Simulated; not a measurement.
# CoPd3: parallel and opposed starts

Wanted: the moments of CoPd3 and the energy of each order that was tried.

Calculated with an electronic-structure code; LDA; plane-wave spin-polarised DFT, collinear, default PAW files, self-consistent single point.

### Step 1. The structure

The structure is cubic, space group Pm-3m (No. 221). The conventional cell has a = 3.850 Å, b = 3.850 Å, c = 3.850 Å, α = 90.00°, β = 90.00°, γ = 90.00°. Nearest to Co lie 12 Pd at 2.72 Å. Pd has 4 Co at 2.72 Å and 8 Pd at 2.72 Å nearest. Farther neighbours are not listed.

As a file:

```cif
data_structure
_symmetry_space_group_name_H-M 'Pm-3m'
_symmetry_Int_Tables_number 221
_cell_length_a 3.8504
_cell_length_b 3.8504
_cell_length_c 3.8504
_cell_angle_alpha 90.000
_cell_angle_beta 90.000
_cell_angle_gamma 90.000
_cell_volume 57.08
loop_
_atom_site_label
_atom_site_type_symbol
_atom_site_symmetry_multiplicity
_atom_site_Wyckoff_symbol
_atom_site_fract_x
_atom_site_fract_y
_atom_site_fract_z
_atom_site_occupancy
Co1 Co 1 a 0.00000 0.00000 0.00000 1
Pd1 Pd 3 c 0.00000 0.50000 0.50000 1
```

### Step 2. Order 1, typed as ferro +

The first start has every moment pointing the same way.

File input.yaml:

```yaml
crystal:
  lattice:
    - [3.85037485, 0.0, 0.0]
    - [0.0, 3.85037485, 0.0]
    - [0.0, 0.0, 3.85037485]
  atoms:
    - { symbol: Co, position: [0.0, 0.0, 0.0], spin: 2.0 }
    - { symbol: Pd, position: [0.0, 0.5, 0.5] }
    - { symbol: Pd, position: [0.5, 0.0, 0.5] }
    - { symbol: Pd, position: [0.5, 0.5, 0.0] }
magnetization:
  spin_polarized: true
kpoints:
  mp_grid: { grid: [10, 10, 10] }
hamiltonian:
  xc: lda
scf:
  occupations: { method: fermi_dirac, width: 0.05 }
  lower_state_search: "off"
checkpoint:
  write: ground.run
  compress: false
  write_wavefunctions: false
  write_every: 100000
```

On the command line:

```bash
> dft run input.yaml --threads 2 --pin off --max-ram 5120MiB --backend cpu --events-out ev --progress --plain --runs-dir out
```

Numbers of over 12 decimals in the logs are rounded to 6 here.

What it wrote:

```text
Engine: dft, aarch64-unknown-linux-gnu
Pseudopotentials: kind: paw
Pseudopotential: Co, paw, valence charge 17, recommended cutoff 420 eV (normal), Co.paw
Pseudopotential: Pd, paw, valence charge 18, recommended cutoff 420 eV (normal), Pd.paw
Functional definition: SPW92
  exchange = slater_x
  correlation = pw_c
Crystal: 4 atoms, lattice volume = 57.083 Å³
Basis set: ecut = 420 eV, 1141 PW (Γ)
Bands: 44, of which v1, the nominal top of the filled ones, is band 36 counted from 1 (35 counted from 0)
Symmetry: 48 space group operations
Space group: Pm-3m (ITA 221), of the structure as read, at distance tolerance 3.9e-5 Å
Magnetic group: BNS 221.92 (UNI 1594), of the structure as read, at distance tolerance 3.9e-5 Å
k-points: 56 of 1000
Non-local potential: Co, projectors of the file, l = 0: 3, l = 1: 2, l = 2: 3, l = 3: 1
Non-local potential: Pd, projectors of the file, l = 0: 2, l = 1: 2, l = 2: 2, l = 3: 1
PAW form: soft (Blöchl's): semilocal exchange-correlation on the pseudo side does not see the compensation charge
PAW frozen core: Co, regenerated for the run's functional, and the local potential with it (the file was generated under x = pbe(κ = 0.804, μ = 0.219515), c = pbe(β = 0.066725))
PAW frozen core: Pd, regenerated for the run's functional, and the local potential with it (the file was generated under x = pbe(κ = 0.804, μ = 0.219515), c = pbe(β = 0.066725))
PAW one-centre angular grid: Co, 590 points (default); XC on 64 Gauss nodes
PAW one-centre angular grid: Pd, 590 points (default); XC on 64 Gauss nodes
Initial density: superposition of atomic densities (chi_scale 0.1, normalization cell)
Starting moments: Σ|m| = 2 μB on 1 of 4 sites
Initial wavefunctions: pseudopotential atomic-orbital guess
Functional: x = slater, c = lda
SCF iter   1: F=—  HF=-25610.921597 eV  |F-HF|=—  |Δ(HF+E_count)|=         —  Δρ=3.01e-1 (↑1.42e-1 ↓3.01e-1)  dr2=1.22e2  dr2_m=5.76e0  M=0.249 μB ∫|m|=0.296 μB  β_m=0.30  ethr=3.10e-3  ⟨swp⟩=6.2  Hψ=17535  notcnv=0  defer=2
preconditioner: auto → Kerker (q_TF=auto, 2.829 Å⁻¹)  [metal: Δε(μ)=0.003 eV  Ē_g=8.588 eV  σ=0.050 eV  W_gap=0.01  n_scr=26 (ndim 8)  ℏωp=30.7 eV  f_vac=0.000  D(μ)=5.79/eV (n_scr^D=80)]
spin=Collinear: Kerker preconditioning applied to the charge; magnetization (m = ρ↑ − ρ↓) channel mixes plain (no charge-response kernel on spin).
SCF iter   2: F=—  HF=-25600.047450 eV  |F-HF|=—  |Δ(HF+E_count)|=    1.09e1  Δρ=2.39e-1 (↑1.04e-1 ↓2.39e-1)  dr2=3.97e1  dr2_m=2.82e0  M=3.235 μB ∫|m|=3.246 μB  β_m=1.00  ethr=3.10e-3  ⟨swp⟩=3.4  Hψ=11733  notcnv=0  defer=170
SCF iter   3: F=—  HF=-25597.283360 eV  |F-HF|=—  |Δ(HF+E_count)|=    2.76e0  Δρ=1.74e-1 (↑6.19e-2 ↓1.74e-1)  dr2=2.42e1  dr2_m=5.11e0  M=1.372 μB ∫|m|=1.468 μB  β_m=0.30  ethr=3.10e-3  ⟨swp⟩=3.0  Hψ=11159  notcnv=0  defer=158
SCF iter   4: F=—  HF=-25597.081744 eV  |F-HF|=—  |Δ(HF+E_count)|=   2.02e-1  Δρ=1.74e-1 (↑5.97e-2 ↓1.74e-1)  dr2=2.51e1  dr2_m=2.06e0  M=3.556 μB ∫|m|=3.601 μB  β_m=1.00  ethr=3.10e-3  ⟨swp⟩=3.0  Hψ=8973  notcnv=0  defer=185
SCF iter   5: F=—  HF=-25595.692822 eV  |F-HF|=—  |Δ(HF+E_count)|=    1.39e0  Δρ=1.47e-1 (↑4.34e-2 ↓1.47e-1)  dr2=7.31e0  dr2_m=4.57e0  M=2.080 μB ∫|m|=2.192 μB  β_m=0.30  ethr=3.10e-3  ⟨swp⟩=2.6  Hψ=10180  notcnv=0  defer=165
SCF iter   6: F=—  HF=-25595.801706 eV  |F-HF|=—  |Δ(HF+E_count)|=   1.09e-1  Δρ=3.19e-2 (↑3.19e-2 ↓1.79e-2)  dr2=1.33e0  dr2_m=3.27e-2  M=3.027 μB ∫|m|=3.127 μB  β_m=1.00  ethr=3.10e-3  ⟨swp⟩=2.0  Hψ=6277  notcnv=0  defer=184
SCF iter   7: F=—  HF=-25595.954364 eV  |F-HF|=—  |Δ(HF+E_count)|=   1.53e-1  Δρ=1.56e-2 (↑1.56e-2 ↓1.27e-2)  dr2=1.27e-2  dr2_m=1.02e-1  M=2.861 μB ∫|m|=2.993 μB  β_m=0.30  ethr=1.87e-3  ⟨swp⟩=1.9  Hψ=5243  notcnv=0  defer=185
SCF iter   8: F=—  HF=-25596.014138 eV  |F-HF|=—  |Δ(HF+E_count)|=   5.98e-2  Δρ=1.14e-2 (↑1.14e-2 ↓4.72e-3)  dr2=3.40e-2  dr2_m=3.35e-2  M=2.910 μB ∫|m|=3.049 μB  β_m=1.00  ethr=1.80e-5  ⟨swp⟩=2.0  Hψ=9767  notcnv=0  defer=186
SCF iter   9: F=—  HF=-25596.064247 eV  |F-HF|=—  |Δ(HF+E_count)|=   5.01e-2  Δρ=1.62e-2 (↑1.70e-3 ↓1.62e-2)  dr2=1.32e-1  dr2_m=3.90e-2  M=2.820 μB ∫|m|=2.978 μB  β_m=0.30  ethr=1.80e-5  ⟨swp⟩=2.0  Hψ=9115  notcnv=0  defer=186
SCF iter  10: F=—  HF=-25596.069530 eV  |F-HF|=—  |Δ(HF+E_count)|=   5.28e-3  Δρ=6.04e-3 (↑8.57e-4 ↓6.04e-3)  dr2=2.27e-2  dr2_m=4.46e-3  M=2.880 μB ∫|m|=3.039 μB  β_m=1.00  ethr=1.80e-5  ⟨swp⟩=1.1  Hψ=5090  notcnv=0  defer=186
[...]
Mixer restart at iter 14: flushing history
spin-set hold released at iteration 14 (site moments contracting): the magnetisation degrees of freedom join the quasi-Newton model from the next iteration; the mixer history was flushed
SCF iter  15: F=—  HF=-25596.077745 eV  |F-HF|=—  |Δ(HF+E_count)|=   9.87e-4  Δρ=2.18e-3 (↑2.20e-4 ↓2.18e-3)  dr2=2.51e-3  dr2_m=5.65e-4  M=2.979 μB ∫|m|=3.151 μB  β_m=0.31  ethr=1.44e-6  ⟨swp⟩=2.0  Hψ=6485  notcnv=0  defer=186
SCF iter  16: F=—  HF=-25596.078335 eV  |F-HF|=—  |Δ(HF+E_count)|=   5.90e-4  Δρ=3.69e-3 (↑8.56e-4 ↓3.69e-3)  dr2=1.00e-2  dr2_m=1.43e-3  M=3.012 μB ∫|m|=3.184 μB  β_m=0.04  ethr=1.44e-6  ⟨swp⟩=2.0  Hψ=8438  notcnv=0  defer=186  recentre
SCF iter  17: F=—  HF=-25596.077967 eV  |F-HF|=—  |Δ(HF+E_count)|=   3.68e-4  Δρ=4.07e-4 (↑2.80e-4 ↓4.07e-4)  dr2=1.78e-5  dr2_m=5.38e-5  M=2.992 μB ∫|m|=3.164 μB  β_m=0.20  ethr=1.44e-6  ⟨swp⟩=1.9  Hψ=5480  notcnv=0  defer=186
SCF iter  18: F=—  HF=-25596.078579 eV  |F-HF|=—  |Δ(HF+E_count)|=   6.12e-4  Δρ=3.54e-4 (↑3.39e-4 ↓3.54e-4)  dr2=5.41e-5  dr2_m=3.93e-5  M=3.003 μB ∫|m|=3.177 μB  β_m=0.64  ethr=2.50e-8  ⟨swp⟩=2.0  Hψ=8914  notcnv=0  defer=186
SCF iter  19: F=—  HF=-25596.078700 eV  |F-HF|=—  |Δ(HF+E_count)|=   1.21e-4  Δρ=2.82e-4 (↑5.74e-5 ↓2.82e-4)  dr2=5.29e-5  dr2_m=7.35e-6  M=3.017 μB ∫|m|=3.195 μB  β_m=0.75  ethr=2.50e-8  ⟨swp⟩=2.0  Hψ=8845  notcnv=0  defer=186
iter 20 met the thresholds in force, and the SCF goes on: an eigenvalue changes by 0.85 meV, over its tolerance of 0.50 meV (output.eigenvalues, Limitations)
SCF iter  20: F=-25596.078698 eV  HF=-25596.078698 eV  |F-HF|=8.46e-9  |Δ(HF+E_count)|=   1.77e-6  Δρ=5.86e-6 (↑5.56e-6 ↓5.86e-6)  dr2=4.73e-8  dr2_m=9.54e-9  M=3.018 μB ∫|m|=3.196 μB  β_m=0.78  ethr=1.41e-10  ⟨swp⟩=2.0  Hψ=13980  notcnv=0
SCF iter  21: F=-25596.078696 eV  HF=-25596.078699 eV  |F-HF|=2.80e-6  |Δ(HF+E_count)|=   1.10e-7  Δρ=6.51e-5 (↑1.06e-5 ↓6.51e-5)  dr2=3.15e-6  dr2_m=4.21e-7  M=3.019 μB ∫|m|=3.196 μB  β_m=0.75  ethr=6.66e-11  ⟨swp⟩=2.0  Hψ=8790  notcnv=0  defer=186  recentre
SCF iter  22: F=-25596.078698 eV  HF=-25596.078698 eV  |F-HF|=2.02e-9  |Δ(HF+E_count)|=   9.65e-8  Δρ=3.93e-6 (↑8.57e-7 ↓3.93e-6)  dr2=4.37e-9  dr2_m=2.22e-9  M=3.018 μB ∫|m|=3.196 μB  ethr=6.66e-11  ⟨swp⟩=1.0  Hψ=14126  notcnv=0
SCF 1 converged in 22 iterations: F = -25596.078698 eV  dr2 = 4.37e-9
  greatest PAW one-centre occupation: 1.003 electrons in one spin orbital (limit 2), on the Co atom at site 0 (counted from 0), in its partial waves of l = 1
SCF converged after 22 iterations
an eigenvalue changed by more than its tolerance at an iteration that met the thresholds in force, so the SCF went on 1 time: the last check found none over its tolerance
Magnetization: 3.0182 μB (37.0091 up, 33.9909 down)
Absolute magnetization: 3.1960 μB (∫|ρ↑−ρ↓|, with the PAW one-centre terms)
Spin contamination: 0.0703 ħ² per cell (⟨S²⟩ above its minimum at these occupations)
Per-site moments (μB) at R_I (Å): [(2.040148, 1.123083), (0.351760, 1.123083), (0.351760, 1.123083), (0.351760, 1.123083)]
Free energy (F): -25596.078698 eV
Harris-Foulkes:  -25596.078698 eV  (|F-HF|=2.02e-9)
Internal energy: -25596.021289 eV  (E = F + TS)
E sigma→0 (E₀):  -25596.049994 eV
Entropy (-TS):   -0.057410 eV (-14.352 meV/atom)
Fermi energy:    18.632851 eV
--- Per-component energies (eV) ---
  E_band       = -724.372630
  E_kinetic    = 1987.632490
  E_local      = -8337.192851  (includes V_loc(G=0)·N_el)
  E_nonlocal   = 1130.588297
  E_hartree    = 3407.442416
  E_xc         = -658.432596
  E_vxc        = -835.687966  (∫ρ·V_xc dr)
  E_paw        = -12320.930115  (= ΣΔE_a)
  E_vpaw       = -1484.595728  (= ΣTr[D̂ρ^β])
  E_aug_tail   = 0.000625  (compensation charges beyond the density's cutoff)
  E_ewald      = -10807.590007
  E_core_change = 2.460452  (= ΣΔE_core)
  E_smearing   = -0.057410  (= −TS)
  E_closure    = 0.000000  (closes the sum)
  Σ components = -25596.078698   (vs F -25596.078698, Δ=0.00e0)
```

It took 14 s on 2 threads of Arm Neoverse V2, shared host; peak memory 0.44 GiB.

The column dr2 measures how far the density is from self-consistency, as an energy; F and HF (Harris–Foulkes) agree once it is small.

Site moment by atom:

| atom | site moment (μB) |
| --- | --- |
| Co1 | 2.04 |
| Pd2 | 0.35 |
| Pd3 | 0.35 |
| Pd4 | 0.35 |

The run ends ferromagnetic, with moments up to 2.04 μB.

### Step 3. Start 2: antiferro q=(0,0,1/2) +−

Wavevectors q are in fractions of the reciprocal vectors of the first cell as typed.

Now an order with opposed moments, at the same cutoff and smearing.

The cell is doubled to 8 atoms to hold this order.

input.yaml, the sections that differ from step 2:

```yaml
crystal:
  lattice:
    - [3.85037485, 0.0, 0.0]
    - [0.0, 3.85037485, 0.0]
    - [0.0, 0.0, 7.7007497]
  atoms:
    - { symbol: Co, position: [0.0, 0.0, 0.0], spin: 2.0 }
    - { symbol: Co, position: [0.0, 0.0, 0.5], spin: -2.0 }
    - { symbol: Pd, position: [0.0, 0.5, 0.25] }
    - { symbol: Pd, position: [0.0, 0.5, 0.75] }
    - { symbol: Pd, position: [0.5, 0.0, 0.25] }
    - { symbol: Pd, position: [0.5, 0.0, 0.75] }
    - { symbol: Pd, position: [0.5, 0.5, 0.0] }
    - { symbol: Pd, position: [0.5, 0.5, 0.5] }
kpoints:
  mp_grid: { grid: [10, 10, 5] }
# magnetization, hamiltonian, scf, checkpoint: as in step 2
```

What it wrote:

```text
[...]
Crystal: 8 atoms, lattice volume = 114.167 Å³
Basis set: ecut = 420 eV, 2281 PW (Γ)
Bands: 88, of which v1, the nominal top of the filled ones, is band 71 counted from 1 (70 counted from 0)
Symmetry: 16 space group operations
[...]
k-points: 63 of 500
[...]
Starting moments: Σ|m| = 4 μB on 2 of 8 sites
Starting magnetic order: antiferromagnet; a translation exchanges its spin sublattices: spin-degenerate at every k-point
[...]
SCF iter   1: F=—  HF=-51221.850128 eV  |F-HF|=—  |Δ(HF+E_count)|=         —  Δρ=2.35e-1 (↑2.35e-1 ↓2.35e-1)  dr2=2.43e2  dr2_m=1.15e1  M=0.000 μB ∫|m|=0.488 μB  β_m=0.30  ethr=3.10e-3  ⟨swp⟩=5.9  Hψ=19846  notcnv=0  defer=38
[...]
SCF iter  20: F=-51192.065880 eV  HF=-51192.065880 eV  |F-HF|=1.44e-9  |Δ(HF+E_count)|=   6.58e-9  Δρ=1.05e-6 (↑1.05e-6 ↓1.05e-6)  dr2=1.88e-9  dr2_m=8.42e-10  M=0.000 μB ∫|m|=4.737 μB  ethr=7.04e-11  ⟨swp⟩=2.0  Hψ=7410  notcnv=0
SCF 1 converged in 20 iterations: F = -51192.065880 eV  dr2 = 1.88e-9
[...]
SCF converged after 20 iterations
Magnetization: 0.0000 μB (71.0000 up, 71.0000 down)
Absolute magnetization: 4.7535 μB (∫|ρ↑−ρ↓|, with the PAW one-centre terms)
[...]
Per-site moments (μB) at R_I (Å): [(2.105383, 1.123083), (-2.105383, 1.123083), (-1.2349074796464592e-15, 1.123083), (1.2694036190864815e-15, 1.123083), (-1.195765589293342e-15, 1.123083), (1.2290965334599043e-15, 1.123083), (0.139295, 1.123083), (-0.139295, 1.123083)]
Free energy (F): -51192.065880 eV
[...]
Internal energy: -51191.949465 eV  (E = F + TS)
E sigma→0 (E₀):  -51192.007673 eV
Entropy (-TS):   -0.116414 eV (-14.552 meV/atom)
Fermi energy:    18.608637 eV
[...]
```

Elapsed: 27 s, on 2 threads; peak memory 0.88 GiB.

Site moment by atom:

```csv
atom,site moment (μB)
Co1,2.11
Co2,-2.11
Pd3,0.00
Pd4,0.00
Pd5,0.00
Pd6,0.00
Pd7,0.14
Pd8,-0.14
```

The run ends antiferromagnetic, with moments up to 2.11 μB, 11.4 meV an atom above the first run in free energy.

### Step 4. Run 3 (antiferro q=(1/2,1/2,1/2) +−)

A self-consistent run from these starting moments shows which magnetic state they lead to.

This order needs a doubled cell of 8 atoms.

This run holds the same structure in another cell (a 3.850 → 7.701 Å, b 3.850 → 5.445 Å, c 7.701 → 5.445 Å, α 90.0 → 60.0°, β 90.0 → 45.0°, γ 90.0 → 45.0°).

input.yaml, the sections that differ from step 3:

```yaml
crystal:
  lattice:
    - [7.7007497, 0.0, 0.0]
    - [3.85037485, 3.85037485, 0.0]
    - [3.85037485, 0.0, 3.85037485]
  atoms:
    - { symbol: Co, position: [0.0, 0.0, 0.0], spin: 2.0 }
    - { symbol: Co, position: [0.5, 0.0, 0.0], spin: -2.0 }
    - { symbol: Pd, position: [0.5, 0.5, 0.5] }
    - { symbol: Pd, position: [0.0, 0.5, 0.5] }
    - { symbol: Pd, position: [0.0, 0.0, 0.5] }
    - { symbol: Pd, position: [0.5, 0.0, 0.5] }
    - { symbol: Pd, position: [0.0, 0.5, 0.0] }
    - { symbol: Pd, position: [0.5, 0.5, 0.0] }
kpoints:
  mp_grid: { grid: [5, 10, 10] }
# magnetization, hamiltonian, scf, checkpoint: as in step 3
```

What it wrote:

```text
[...]
Crystal: 8 atoms, lattice volume = 114.167 Å³
Basis set: ecut = 420 eV, 2229 PW (Γ)
Bands: 88, of which v1, the nominal top of the filled ones, is band 71 counted from 1 (70 counted from 0)
Symmetry: 48 space group operations
[...]
k-points: 28 of 500
[...]
Starting moments: Σ|m| = 4 μB on 2 of 8 sites
[...]
Free energy (F): -51191.988586 eV
[...]
Internal energy: -51191.859144 eV  (E = F + TS)
E sigma→0 (E₀):  -51191.923865 eV
Entropy (-TS):   -0.129442 eV (-16.180 meV/atom)
Fermi energy:    18.596703 eV
[...]
[key lines of the parts left out:]
SCF converged after 18 iterations
Magnetization: 0.0000 μB (71.0000 up, 71.0000 down)
```

Elapsed: 13 s, on 2 threads; peak memory 0.65 GiB.

Site moment by atom:

```csv
atom,site moment (μB)
Co1,2.12
Co2,-2.12
Pd3,0.00
Pd4,0.00
Pd5,0.00
Pd6,0.00
Pd7,0.00
Pd8,0.00
```

The run ends antiferromagnetic, with moments up to 2.12 μB, 21.1 meV an atom above the first run in free energy.

### Step 5. Run 4 (antiferro q=(0,1/2,1/2) +−)

A self-consistent run from these starting moments shows which magnetic state they lead to.

The cell is doubled to 8 atoms to hold this order.

This run holds the same structure in another cell (a 7.701 → 3.850 Å, b 5.445 → 7.701 Å, α 60.0 → 45.0°, β 45.0 → 90.0°, γ 45.0 → 90.0°).

input.yaml, the sections that differ from step 4:

```yaml
crystal:
  lattice:
    - [3.85037485, 0.0, 0.0]
    - [0.0, 7.7007497, 0.0]
    - [0.0, 3.85037485, 3.85037485]
  atoms:
    - { symbol: Co, position: [0.0, 0.0, 0.0], spin: 2.0 }
    - { symbol: Co, position: [0.0, 0.5, 0.0], spin: -2.0 }
    - { symbol: Pd, position: [0.0, 0.0, 0.5] }
    - { symbol: Pd, position: [0.0, 0.5, 0.5] }
    - { symbol: Pd, position: [0.5, 0.75, 0.5] }
    - { symbol: Pd, position: [0.5, 0.25, 0.5] }
    - { symbol: Pd, position: [0.5, 0.25, 0.0] }
    - { symbol: Pd, position: [0.5, 0.75, 0.0] }
kpoints:
  mp_grid: { grid: [10, 5, 10] }
# magnetization, hamiltonian, scf, checkpoint: as in step 4
```

What it wrote:

```text
[...]
Crystal: 8 atoms, lattice volume = 114.167 Å³
Basis set: ecut = 420 eV, 2233 PW (Γ)
Bands: 88, of which v1, the nominal top of the filled ones, is band 71 counted from 1 (70 counted from 0)
Symmetry: 16 space group operations
[...]
k-points: 72 of 500
[...]
Starting moments: Σ|m| = 4 μB on 2 of 8 sites
[...]
Free energy (F): -51192.027674 eV
[...]
Internal energy: -51191.889977 eV  (E = F + TS)
E sigma→0 (E₀):  -51191.958826 eV
Entropy (-TS):   -0.137696 eV (-17.212 meV/atom)
Fermi energy:    18.627575 eV
[...]
[key lines of the parts left out:]
SCF converged after 19 iterations
Magnetization: 0.0000 μB (71.0000 up, 71.0000 down)
```

Run time: 35 s. Hardware: 2 threads; peak memory 0.98 GiB; 69 s of CPU time.

The run ends antiferromagnetic, with moments up to 2.09 μB, 16.2 meV an atom above the first run in free energy.

### Step 6. Energies of the orders

Lowest of the starts tried; no proof of the ground state. Ranking, by row:

| typed order | final state | order kept | energy over the lowest (meV an atom) | energy (meV a magnetic atom) | largest moment (μB) | net moment (μB a cell) | atoms |
| --- | --- | --- | --- | --- | --- | --- | --- |
| ferro + | ferromagnetic | yes | 0 | 0 | 2.04 | 3.018 | 4 |
| antiferro q=(0,0,1/2) +- | antiferromagnetic | yes | 11.44 | 45.76 | 2.105 | 0 | 8 |
| antiferro q=(0,1/2,1/2) +- | antiferromagnetic | yes | 16.21 | 64.86 | 2.092 | 0 | 8 |
| antiferro q=(1/2,1/2,1/2) +- | antiferromagnetic | yes | 21.1 | 84.41 | 2.124 | 0 | 8 |

### Step 7. Do the couplings give these energies?

Couplings from a run on the lowest state (constrained moments), the nearest shells, then any above a tenth of the largest J:

```csv
pair,distance (Å),mean J (meV),range within the shell (meV)
Co–Co,3.85,2.71,0
Co–Co,5.45,1.27,0
Co–Co,6.67,1.35,0
Co–Co,7.70,0.147,0
Co–Co,8.61,0.342,0
Co–Co,9.43,0.275,0
```

With E = −Σ J e·e over ordered pairs, summed pair by pair out to 10.89 Å, the orders cost (meV a magnetic atom):

| typed order | self-consistent | from the couplings |
| --- | --- | --- |
| ferro + | 0.0 | 0.0 |
| antiferro q=(0,0,1/2) +- | 45.8 | 67.0 |
| antiferro q=(0,1/2,1/2) +- | 64.9 | 61.7 |
| antiferro q=(1/2,1/2,1/2) +- | 84.4 | 70.5 |

### Step 8. Outcome

```yaml
lowest_state_found: ferromagnetic (typed ferro +)
largest_site_moment_in_that_state: 2.04 μB
net_moment_a_cell_in_that_state: 3.02 μB
next_state: antiferromagnetic, 45.8 meV a magnetic atom higher
```

What this shows: Of the runs that finished, the ferromagnetic state from the start «ferro +» lies lowest, with moments up to 2.04 μB, 46 meV a magnetic atom below the next, an antiferromagnetic state. The moments on Co change by no more than 4 % between the orders, so they keep their size. The couplings rank the orders otherwise than the self-consistent runs; why was not tested.

Caveats: Only free energies at a smearing of 0.05 eV are compared; with states at the Fermi level the differences shift at zero width. Only 4 distinct collinear end states were compared; further patterns, canted and longer-period orders are not in the ranking. The cell is a computed entry of a database, at its computed volume; whether it is the phase that this substance takes at low temperature was not checked, so the results belong to this structure alone. The self-consistent state leaves out spin–orbit coupling, though moments sit on 4d or 5d atoms. The program's own search for lower states was off in the run that this rests on.

[Logs and program files are shortened in this print: banners, set-up blocks, solver, clock and traceback lines can be left out without a mark of their own.]

[Logs are printed without paths, hosts, clocks, repeated set-up lines and the standing remarks that a program may print on its own settings, such as how far it seeks lower states.]

[Hosts, paths, dates, database ids (printed as entryN), source tags and the programs' standing remarks are cut or masked in the printed files.]

[Where a cell is said to come from a database of computed structures, the database is the Materials Project.]
